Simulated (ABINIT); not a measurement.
Selenium (P3_121, 3 atoms a cell), treated twice.

```cif
data_structure
_symmetry_space_group_name_H-M 'P 1'
_symmetry_Int_Tables_number 1
_cell_length_a 4.3662
_cell_length_b 4.3662
_cell_length_c 4.9536
_cell_angle_alpha 90.000
_cell_angle_beta 90.000
_cell_angle_gamma 120.000
_cell_volume 81.78
loop_
_atom_site_label
_atom_site_type_symbol
_atom_site_fract_x
_atom_site_fract_y
_atom_site_fract_z
_atom_site_occupancy
Se1 Se 0.22540 0.00000 0.33333 1
Se2 Se 0.00000 0.22540 0.66667 1
Se3 Se 0.77460 0.77460 0.00000 1
```

The cell and positions come from the Crystallography Open Database and are kept as given unless a step says otherwise.

The first (ABINIT, G0W0 on PBE, norm-conserving files, 3×3×2 mesh, 135 bands, screening to 130.6 eV, Godby-Needs plasmon pole) moved the gap on the mesh from 1.26 eV to 1.91 eV.

What gap does the second give (ABINIT, evGW on PBE, norm-conserving files, 3×3×2 mesh, 135 bands, screening to 130.6 eV, Godby-Needs plasmon pole, carried to self-consistency)?

2.16 eV, that is +0.24 eV from the first. Updating W too weakens the screening and widens the gap further.

A denser mesh or path gives a starting gap of 1.03 eV: the GW mesh misses a band edge, so its gaps are not the fundamental one.

The 3×3×2 mesh is coarse for this cell, which bears on the long-range parts of exchange and screening.

Wall times in the study that this comes from, which may hold more runs than are used here (ABINIT, PBE, Se, 3 atoms, cutoff 48 Ha), all on 4 MPI ranks of Arm Neoverse V1, shared host:

| run | k-mesh | bands | screening cutoff | frequencies | runs | wall time |
| --- | --- | --- | --- | --- | --- | --- |
| SCF | 3×3×4 | – | – | – | 1 | 47 s |
| states at fixed density | 3×3×2 | 147 | – | – | 1 | 91 s |
| screening | 3×3×2 | 135 | 4.8 Ha | plasmon pole | 1 | 83 s |
| G0W0 self-energy | 3×3×2 | 135 | 4.8 Ha | plasmon pole | 1 | 14 s |
| screening, one cycle | 3×3×2 | 135 | 4.8 Ha | plasmon pole | 6 | 28 to 61 s each |
| evGW self-energy, one cycle | 3×3×2 | 135 | 4.8 Ha | plasmon pole | 3 | 86 to 90 s each |

Each time is that of one step. Some steps read the files of earlier runs, which need not all be listed here.

[Paths, hosts, dates, memory and timing lines, banners, echoed tables and standing remarks are left out of the program output.]

[Logs are printed without paths, hosts, clocks, repeated set-up lines and the standing remarks that a program may print on its own settings, such as how far it seeks lower states.]

[Runs of the session that timed out or met a known fault of the program may be left out.]

[Hosts, paths, dates, database ids (printed as entryN), source tags and the programs' standing remarks are cut or masked in the printed files.]

[G0W0 gaps are taken among the corrected bands and points alone; a level outside them can change the order at an edge.]

[Where the unnamed code stands beside ABINIT at settings called matched, ABINIT's density can come from a denser mesh and the files from another edition; pairs whose starting gaps differed by over 0.03 eV were left out, so agreement reads better than it is.]
